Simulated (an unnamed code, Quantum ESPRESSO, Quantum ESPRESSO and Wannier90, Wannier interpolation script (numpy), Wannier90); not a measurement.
# TiOs: spin Hall conductivity from Wannier functions

How well does TiOs turn a charge current into a spin current?

Program: Quantum ESPRESSO and Wannier90. Level of theory: PBE, plane waves, spinors with spin–orbit coupling; Wannier interpolation. Results are calculated unless marked as measured.

### 1. The starting structure

It takes space group Pm-3m (No. 221, cubic). Conventional cell: a = 3.080 Å, b = 3.080 Å, c = 3.080 Å, α = 90.00°, β = 90.00°, γ = 90.00°. Nearest to Ti lie 8 Os at 2.67 Å. Os has 8 Ti at 2.67 Å nearest. Farther neighbours are not listed.

The cell is taken from the Crystallography Open Database. 

### 2. The state with spin–orbit coupling

A spin Hall current needs spin–orbit coupling here, so the states are spinors from the start. The run fixes the density and the energy scale for the windows of the Wannier step.

scf.in

```
&control
  calculation = 'scf', prefix = 'w', outdir = './tmp', pseudo_dir = './pseudo'
/
&system
  ibrav = 0, nat = 2, ntyp = 2
  ecutwfc = 71
  occupations = 'smearing', smearing = 'fd', degauss = 0.003675
  nbnd = 55
  noncolin = .true., lspinorb = .true.
/
&electrons
  conv_thr = 1e-09, mixing_beta = 0.4, mixing_mode = 'plain', electron_maxstep = 100
/
CELL_PARAMETERS angstrom
 3.08000000 0.00000000 0.00000000
 0.00000000 3.08000000 0.00000000
 0.00000000 0.00000000 3.08000000
ATOMIC_SPECIES
 Ti 1.0 Ti.upf
 Os 1.0 Os.upf
ATOMIC_POSITIONS crystal
 Ti 0.50000000 0.50000000 0.50000000
 Os 0.00000000 0.00000000 0.00000000
K_POINTS automatic
 7 7 7 0 0 0
```

Run with:

```console
$ OMP_NUM_THREADS=1 mpirun -n 2 pw.x -nk 2 -in scf.in > scf.out
```

What it wrote:

```text
[excerpt: banner, timings and solver notes left out]
Program PWSCF v.7.5 starts
     bravais-lattice index     =            0
     lattice parameter (alat)  =       5.8204  a.u.
     unit-cell volume          =     197.1736 (a.u.)^3
     number of atoms/cell      =            2
     number of atomic types    =            2
     number of electrons       =        28.00
     number of Kohn-Sham states=           55
     kinetic-energy cutoff     =      71.0000  Ry
     charge density cutoff     =     284.0000  Ry
     scf convergence threshold =      1.0E-09
     mixing beta               =       0.4000
     number of iterations used =            8  plain     mixing
     Exchange-correlation= PBE
                           (   1   4   3   4   0   0   0)
     Non magnetic calculation with spin-orbit
     celldm(1)=   5.820356  celldm(2)=   0.000000  celldm(3)=   0.000000
     celldm(4)=   0.000000  celldm(5)=   0.000000  celldm(6)=   0.000000
     crystal axes: (cart. coord. in units of alat)
               a(1) = (   1.000000   0.000000   0.000000 )
               a(2) = (   0.000000   1.000000   0.000000 )
               a(3) = (   0.000000   0.000000   1.000000 )
     reciprocal axes: (cart. coord. in units 2 pi/alat)
               b(1) = (  1.000000  0.000000  0.000000 )
               b(2) = (  0.000000  1.000000  0.000000 )
               b(3) = (  0.000000  0.000000  1.000000 )
     PseudoPot. # 1 for Ti read from file:
     ./pseudo/Ti.upf
     Pseudo is Norm-conserving + core correction, Zval = 12.0
     Generated using ONCVPSP code by D. R. Hamann
     PseudoPot. # 2 for Os read from file:
     ./pseudo/Os.upf
     Pseudo is Norm-conserving + core correction, Zval = 16.0
     Generated using ONCVPSP code by D. R. Hamann
     atomic species   valence    mass     pseudopotential
     Ti               12.00     1.00000     Ti( 1.00)
     Os               16.00     1.00000     Os( 1.00)
     48 Sym. Ops., with inversion, found
   Cartesian axes
     site n.     atom                  positions (alat units)
         1        Ti     tau(   1) = (   0.5000000   0.5000000   0.5000000  )
         2        Os     tau(   2) = (   0.0000000   0.0000000   0.0000000  )
     number of k points=    20  Fermi-Dirac smearing, width (Ry)=  0.0037
                       cart. coord. in units 2pi/alat
        k(    1) = (   0.0000000   0.0000000   0.0000000), wk =   0.0029155
        k(    2) = (   0.0000000   0.0000000   0.1428571), wk =   0.0174927
[... cut ...]
   -21.5611 -21.5611 -13.2036 -13.2036 -12.5841 -12.5841 -12.5313 -12.5313
    16.2115  16.2115  16.7223  16.7223  17.0056  17.0056  17.5531  17.5531
    17.8075  17.8075  19.1079  19.1079  21.9604  21.9604  22.1289  22.1289
    22.7142  22.7142  23.3590  23.3590  25.8015  25.8015  27.4495  27.4495
    30.1874  30.1874  31.8372  31.8372  33.2545  33.2545  33.9601  33.9601
    36.2282  36.2282  37.8761  37.8761  42.2539  42.2539  42.9928
          k = 0.2857 0.4286 0.4286 (  1989 PWs)   bands (ev):
   -65.2887 -65.2887 -36.4214 -36.4214 -33.7249 -33.7249 -21.6315 -21.6315
   -21.5773 -21.5773 -13.2245 -13.2245 -12.6067 -12.6067 -12.5534 -12.5534
    16.1328  16.1328  16.6989  16.6989  17.0507  17.0507  17.2636  17.2636
    18.8998  18.8998  19.4455  19.4455  21.9203  21.9203  22.0307  22.0307
    23.0839  23.0839  23.4251  23.4251  26.9094  26.9094  28.0042  28.0042
    28.7509  28.7509  31.9625  31.9625  32.1522  32.1522  34.0333  34.0333
    34.3739  34.3739  35.8124  35.8124  44.1568  44.1568  44.2705
          k = 0.4286 0.4286 0.4286 (  1974 PWs)   bands (ev):
   -65.2868 -65.2868 -36.4138 -36.4138 -33.7317 -33.7317 -21.6192 -21.6192
   -21.6171 -21.6171 -13.2539 -13.2539 -12.6101 -12.6101 -12.6083 -12.6083
    16.5150  16.5150  16.6935  16.6935  17.0408  17.0408  18.2037  18.2037
    18.8909  18.8909  19.0113  19.0113  21.9178  21.9178  21.9809  21.9809
    23.4287  23.4287  23.4371  23.4371  27.4119  27.4119  29.0671  29.0671
    29.9785  29.9785  30.2502  30.2502  31.4825  31.4825  32.9913  32.9913
    32.9991  32.9991  34.1810  34.1810  46.0225  46.0225  46.3171
     the Fermi energy is    20.5591 ev
!    total energy              =    -321.54909017 Ry
     estimated scf accuracy    <          7.8E-11 Ry
     smearing contrib. (-TS)   =      -0.00036481 Ry
     internal energy E=F+TS    =    -321.54872536 Ry
     The total energy is F=E-TS. E is the sum of the following terms:
     one-electron contribution =     -60.85870020 Ry
     hartree contribution      =      46.15058552 Ry
     xc contribution           =     -58.94129158 Ry
     ewald contribution        =    -247.89931910 Ry
     convergence has been achieved in  10 iterations
     XML data file, charge density, pseudopotentials, collected wavefunctions
     Called by init_run:
     Called by electrons:
     Called by c_bands:
     Called by *egterg:
     Called by h_psi:
                                        0.00s GPU  (     338 calls)
     General routines
     Parallel routines
=------------------------------------------------------------------------------=
   JOB DONE.
=------------------------------------------------------------------------------=
=------------------------------------------------------------------------------=
   JOB DONE.
=------------------------------------------------------------------------------=
```

Run time: 24 s. Hardware: 2 MPI ranks of Arm Neoverse V2, shared host; 47 s of CPU time.

Numbers from this step:

| Property | Result |
| --- | --- |
| Fermi energy | 20.56 eV |

The run, held to time reversal, converged; its Fermi energy lies at 20.56 eV on this program's zero.

### 3. Reference path

A path that lies mostly off the mesh serves as the test of the interpolation.

bands.in

```
&control
  calculation = 'bands', prefix = 'w', outdir = './tmp', pseudo_dir = './pseudo', verbosity = 'low'
/
&system
  ibrav = 0, nat = 2, ntyp = 2
  ecutwfc = 71
  occupations = 'smearing', smearing = 'fd', degauss = 0.003675
  nbnd = 55
  noncolin = .true., lspinorb = .true.
/
&electrons
  conv_thr = 1e-09, mixing_beta = 0.4, mixing_mode = 'plain', electron_maxstep = 100, diago_full_acc = .true.
/
CELL_PARAMETERS angstrom
 3.08000000 0.00000000 0.00000000
 0.00000000 3.08000000 0.00000000
 0.00000000 0.00000000 3.08000000
ATOMIC_SPECIES
 Ti 1.0 Ti.upf
 Os 1.0 Os.upf
ATOMIC_POSITIONS crystal
 Ti 0.50000000 0.50000000 0.50000000
 Os 0.00000000 0.00000000 0.00000000
K_POINTS crystal_b
6
 0.00000000 0.00000000 0.00000000 10
 0.00000000 0.50000000 0.00000000 10
 0.50000000 0.50000000 0.00000000 10
 0.00000000 0.00000000 0.00000000 10
 0.50000000 0.50000000 0.50000000 10
 0.00000000 0.50000000 0.00000000 10
```

Run with:

```console
$ OMP_NUM_THREADS=1 mpirun -n 2 pw.x -nk 2 -in bands.in > bands.out
```

What it wrote:

```text
[excerpt: banner, timings and solver notes left out]
[banner, memory and clock lines left out]
     bravais-lattice index     =            0
     lattice parameter (alat)  =       5.8204  a.u.
     unit-cell volume          =     197.1736 (a.u.)^3
     number of atoms/cell      =            2
     number of atomic types    =            2
     number of electrons       =        28.00
     number of Kohn-Sham states=           55
     kinetic-energy cutoff     =      71.0000  Ry
     charge density cutoff     =     284.0000  Ry
     Exchange-correlation= PBE
[...]
-65.2969 -65.2969 -36.4617 -36.4617 -33.6861 -33.6861 -21.5822 -21.5822
   -21.4434 -21.4434 -13.1800 -13.1800 -12.5662 -12.5662 -12.4184 -12.4184
    14.9738  14.9738  16.7639  16.7639  17.0408  17.0408  18.6006  18.6006
    19.0358  19.0358  19.6007  19.6007  20.4897  20.4897  21.0436  21.0436
    21.2179  21.2179  22.4294  22.4294  22.5433  22.5433  24.1387  24.1387
    35.8251  35.8251  36.2139  36.2139  36.6654  36.6654  36.8256  36.8256
    37.3037  37.3037  39.8192  39.8192  40.1085  40.1085  41.0626
     XML data file, pseudopotentials, collected wavefunctions
                                        0.00s GPU  (     959 calls)
                                        0.00s GPU  (     959 calls)
```

Wall time 40 s (2 MPI ranks).

### 4. States on the Wannier mesh

This interface needs every point of a uniform mesh, without symmetry, and many empty states for the outer window.

nscf.in

```
&control
  calculation = 'nscf', prefix = 'w', outdir = './tmp', pseudo_dir = './pseudo', verbosity = 'low'
/
&system
  ibrav = 0, nat = 2, ntyp = 2
  ecutwfc = 71
  occupations = 'smearing', smearing = 'fd', degauss = 0.003675
  nbnd = 90
  noncolin = .true., lspinorb = .true.
  nosym = .true., noinv = .true.
/
&electrons
  conv_thr = 1e-09, mixing_beta = 0.4, mixing_mode = 'plain', electron_maxstep = 100, diago_full_acc = .true.
/
CELL_PARAMETERS angstrom
 3.08000000 0.00000000 0.00000000
 0.00000000 3.08000000 0.00000000
 0.00000000 0.00000000 3.08000000
ATOMIC_SPECIES
 Ti 1.0 Ti.upf
 Os 1.0 Os.upf
ATOMIC_POSITIONS crystal
 Ti 0.50000000 0.50000000 0.50000000
 Os 0.00000000 0.00000000 0.00000000
K_POINTS crystal
125
 0.0000000000 0.0000000000 0.0000000000 0.00800000
 0.0000000000 0.0000000000 0.2000000000 0.00800000
 0.0000000000 0.0000000000 0.4000000000 0.00800000
 ... (the rest of the uniform mesh)
```

Run with:

```console
$ OMP_NUM_THREADS=1 mpirun -n 2 pw.x -nk 2 -in nscf.in > nscf.out
```

What it wrote:

```text
[excerpt: banner, timings and solver notes left out]
[banner, memory and clock lines left out]
     bravais-lattice index     =            0
     lattice parameter (alat)  =       5.8204  a.u.
     unit-cell volume          =     197.1736 (a.u.)^3
     number of atoms/cell      =            2
     number of atomic types    =            2
     number of electrons       =        28.00
     number of Kohn-Sham states=           90
     kinetic-energy cutoff     =      71.0000  Ry
     charge density cutoff     =     284.0000  Ry
[...]
Dense  grid:    15895 G-vectors     FFT dimensions: (  32,  32,  32)
     The potential is recalculated from file :
     ./tmp/w.save/charge-density
     Starting wfcs are   40 randomized atomic wfcs +   50 random wfcs
     Band Structure Calculation
     End of band structure calculation
     Number of k-points >= 100: set verbosity='high' to print the bands.
     the Fermi energy is    20.2259 ev
     (compare with:    20.5591 eV, computed in scf)
     XML data file, pseudopotentials, collected wavefunctions
                                        0.00s GPU  (    2270 calls)
                                        0.00s GPU  (    2270 calls)
```

Run time: 3.5 min. Hardware: 2 MPI ranks; 7 min of CPU time.

### 5. The interface to Wannier90

Overlaps between neighbouring points give spreads and the position operator; the spin matrices serve the spin current.

pw2wan.in

```
&inputpp
  outdir = './tmp', prefix = 'w', seedname = 'w'
  write_mmn = .true., write_amn = .true., write_spn = .true., spn_formatted = .true.
/
```

Run with:

```console
$ OMP_NUM_THREADS=1 mpirun -n 2 pw2wannier90.x -in pw2wan.in > pw2wannier90.out
```

What it wrote:

```text
[excerpt: banner, timings and solver notes left out]
[banner, memory and clock lines left out]
     Reading nscf_save data
     ./tmp/w.save/
     IMPORTANT: XC functional enforced from input :
     Exchange-correlation= PBE
                           (   1   4   3   4   0   0   0)
     Any further DFT definition will be discarded
     Please, verify this is what you really want
     Reading collected, re-writing distributed wavefunctions
      Spin CASE ( non-collinear )
  Wannier mode is: standalone
  -----------------
  *** Reading nnkp
  -----------------
[...]
0.500000    0.500000    0.500000  1  1  1    1.000000
[... cut ...]
  *** Compute  A projections
  Number of local k points =      125
  AMN calculated
  ---------------
  *** Compute  M
  ---------------
  Number of local k points =      125
  MMN calculated
  ------------------
  *** Compute  Spin
  ------------------
  Number of local k points =      125
  SPIN calculated
  *** Orbital terms are not computed
  *** SHC terms are not computed
  ----------------
  *** Write bands
  ----------------
  *** Plot info is not printed
  *** Parity info is not printed
  ------------
  *** Stop pp
  ------------
     Internal routines:
     Internal routines:
```

Wall time 52 s (2 MPI ranks); 1.7 min of CPU time.

### 6. Wannier90

The subspace is chosen for smoothness across the zone with the frozen states kept; with no localisation steps the functions are the projections of the trial orbitals on that subspace.

w.win

```
num_wann = 36
num_bands = 74
exclude_bands = 1-16
dis_win_max = 65.19
dis_froz_max = 23.56
dis_num_iter = 100
dis_conv_tol = 1e-7
dis_mix_ratio = 0.8
num_iter = 0
conv_tol = 1e-6
conv_window = 4
num_print_cycles = 50
guiding_centres = true
spinors = true
spn_formatted = true
write_u_matrices = true
begin projections
f=0.500000,0.500000,0.500000:s;p;d
f=0.000000,0.000000,0.000000:s;p;d
end projections
begin unit_cell_cart
ang
 3.08000000 0.00000000 0.00000000
 0.00000000 3.08000000 0.00000000
 0.00000000 0.00000000 3.08000000
end unit_cell_cart
begin atoms_frac
Ti 0.50000000 0.50000000 0.50000000
Os 0.00000000 0.00000000 0.00000000
end atoms_frac
mp_grid = 5 5 5
begin kpoints
 0.0000000000 0.0000000000 0.0000000000
 0.0000000000 0.0000000000 0.2000000000
 0.0000000000 0.0000000000 0.4000000000
 ... (the rest of the uniform mesh)
end kpoints
```

Run with:

```console
$ OMP_NUM_THREADS=1 mpirun -n 2 wannier90.x w > wannier90.out
```

What it wrote:

```text
[excerpt: banners, tables of k-points and intermediate centres left out]
                                    SYSTEM
                                    ------
                              Lattice Vectors (Ang)
                    a_1     3.080000   0.000000   0.000000
                    a_2     0.000000   3.080000   0.000000
                    a_3     0.000000   0.000000   3.080000
                   Unit Cell Volume:      29.21811  (Ang^3)
                        Reciprocal-Space Vectors (Ang^-1)
                    b_1     2.039995   0.000000   0.000000
                    b_2     0.000000   2.039995   0.000000
                    b_3     0.000000   0.000000   2.039995
 *----------------------------------------------------------------------------*
 |   Site       Fractional Coordinate          Cartesian Coordinate (Ang)     |
 +----------------------------------------------------------------------------+
 | ti   1   0.50000   0.50000   0.50000   |    1.54000   1.54000   1.54000    |
 | os   1   0.00000   0.00000   0.00000   |    0.00000   0.00000   0.00000    |
 *----------------------------------------------------------------------------*
                                ------------
                                K-POINT GRID
[... cut ...]
  WF centre and spread   18  (  1.540000,  1.540000,  1.540000 )     0.73271066
  WF centre and spread   19  ( -0.000000,  0.000000, -0.000000 )     1.95718556
  WF centre and spread   20  (  0.000000, -0.000000, -0.000000 )     1.95718556
  WF centre and spread   21  ( -0.000000, -0.000000,  0.000000 )     2.04901944
  WF centre and spread   22  ( -0.000000,  0.000000,  0.000000 )     2.04901944
  WF centre and spread   23  (  0.000000, -0.000000, -0.000000 )     2.04903856
  WF centre and spread   24  (  0.000000, -0.000000,  0.000000 )     2.04903856
  WF centre and spread   25  (  0.000000,  0.000000, -0.000000 )     2.04903856
  WF centre and spread   26  ( -0.000000,  0.000000, -0.000000 )     2.04903856
  WF centre and spread   27  ( -0.000000, -0.000000,  0.000000 )     0.98112444
  WF centre and spread   28  (  0.000000,  0.000000, -0.000000 )     0.98112444
  WF centre and spread   29  (  0.000000, -0.000000, -0.000000 )     0.90898534
  WF centre and spread   30  ( -0.000000, -0.000000,  0.000000 )     0.90898534
  WF centre and spread   31  (  0.000000, -0.000000,  0.000000 )     0.90898534
  WF centre and spread   32  ( -0.000000,  0.000000,  0.000000 )     0.90898534
  WF centre and spread   33  (  0.000000,  0.000000, -0.000000 )     0.98112538
  WF centre and spread   34  ( -0.000000, -0.000000,  0.000000 )     0.98112538
  WF centre and spread   35  (  0.000000, -0.000000, -0.000000 )     0.90898561
  WF centre and spread   36  ( -0.000000,  0.000000,  0.000000 )     0.90898561
  Sum of centres and spreads ( 27.720000, 27.720000, 27.720000 )    49.48990454
         Spreads (Ang^2)       Omega I      =    28.771521770
        ================       Omega D      =     0.000590815
                               Omega OD     =    20.717791956
    Final Spread (Ang^2)       Omega Total  =    49.489904541
 Writing checkpoint file w.chk... done
 *---------------------------------------------------------------------------*
 |                               PLOTTING                                    |
 *---------------------------------------------------------------------------*
 *===========================================================================*
 *===========================================================================*
 All done: wannier90 exiting
```

Wannier90's subspace iteration was stopped at its cap, which is common practice; the check of the interpolation is the first test of the model.

Read from the output:

```yaml
gauge_invariant_spread: 28.77 Å²
diagonal_spread: 5.91e-4 Å²
off_diagonal_spread: 20.72 Å²
total_spread: 49.49 Å²
```

[end of part 1 of 2]

[Logs and program files are shortened in this print: banners, set-up blocks, solver, clock and traceback lines can be left out without a mark of their own.]

[Logs are printed without paths, hosts, clocks, repeated set-up lines and the standing remarks that a program may print on its own settings, such as how far it seeks lower states.]

[Hosts, paths, dates, database ids (printed as entryN), source tags and the programs' standing remarks are cut or masked in the printed files.]

[Where a cell is said to come from a database of computed structures, the database is the Materials Project.]

[Lattice constants of own cells that a recipe calls measured were typed without a cited source.]
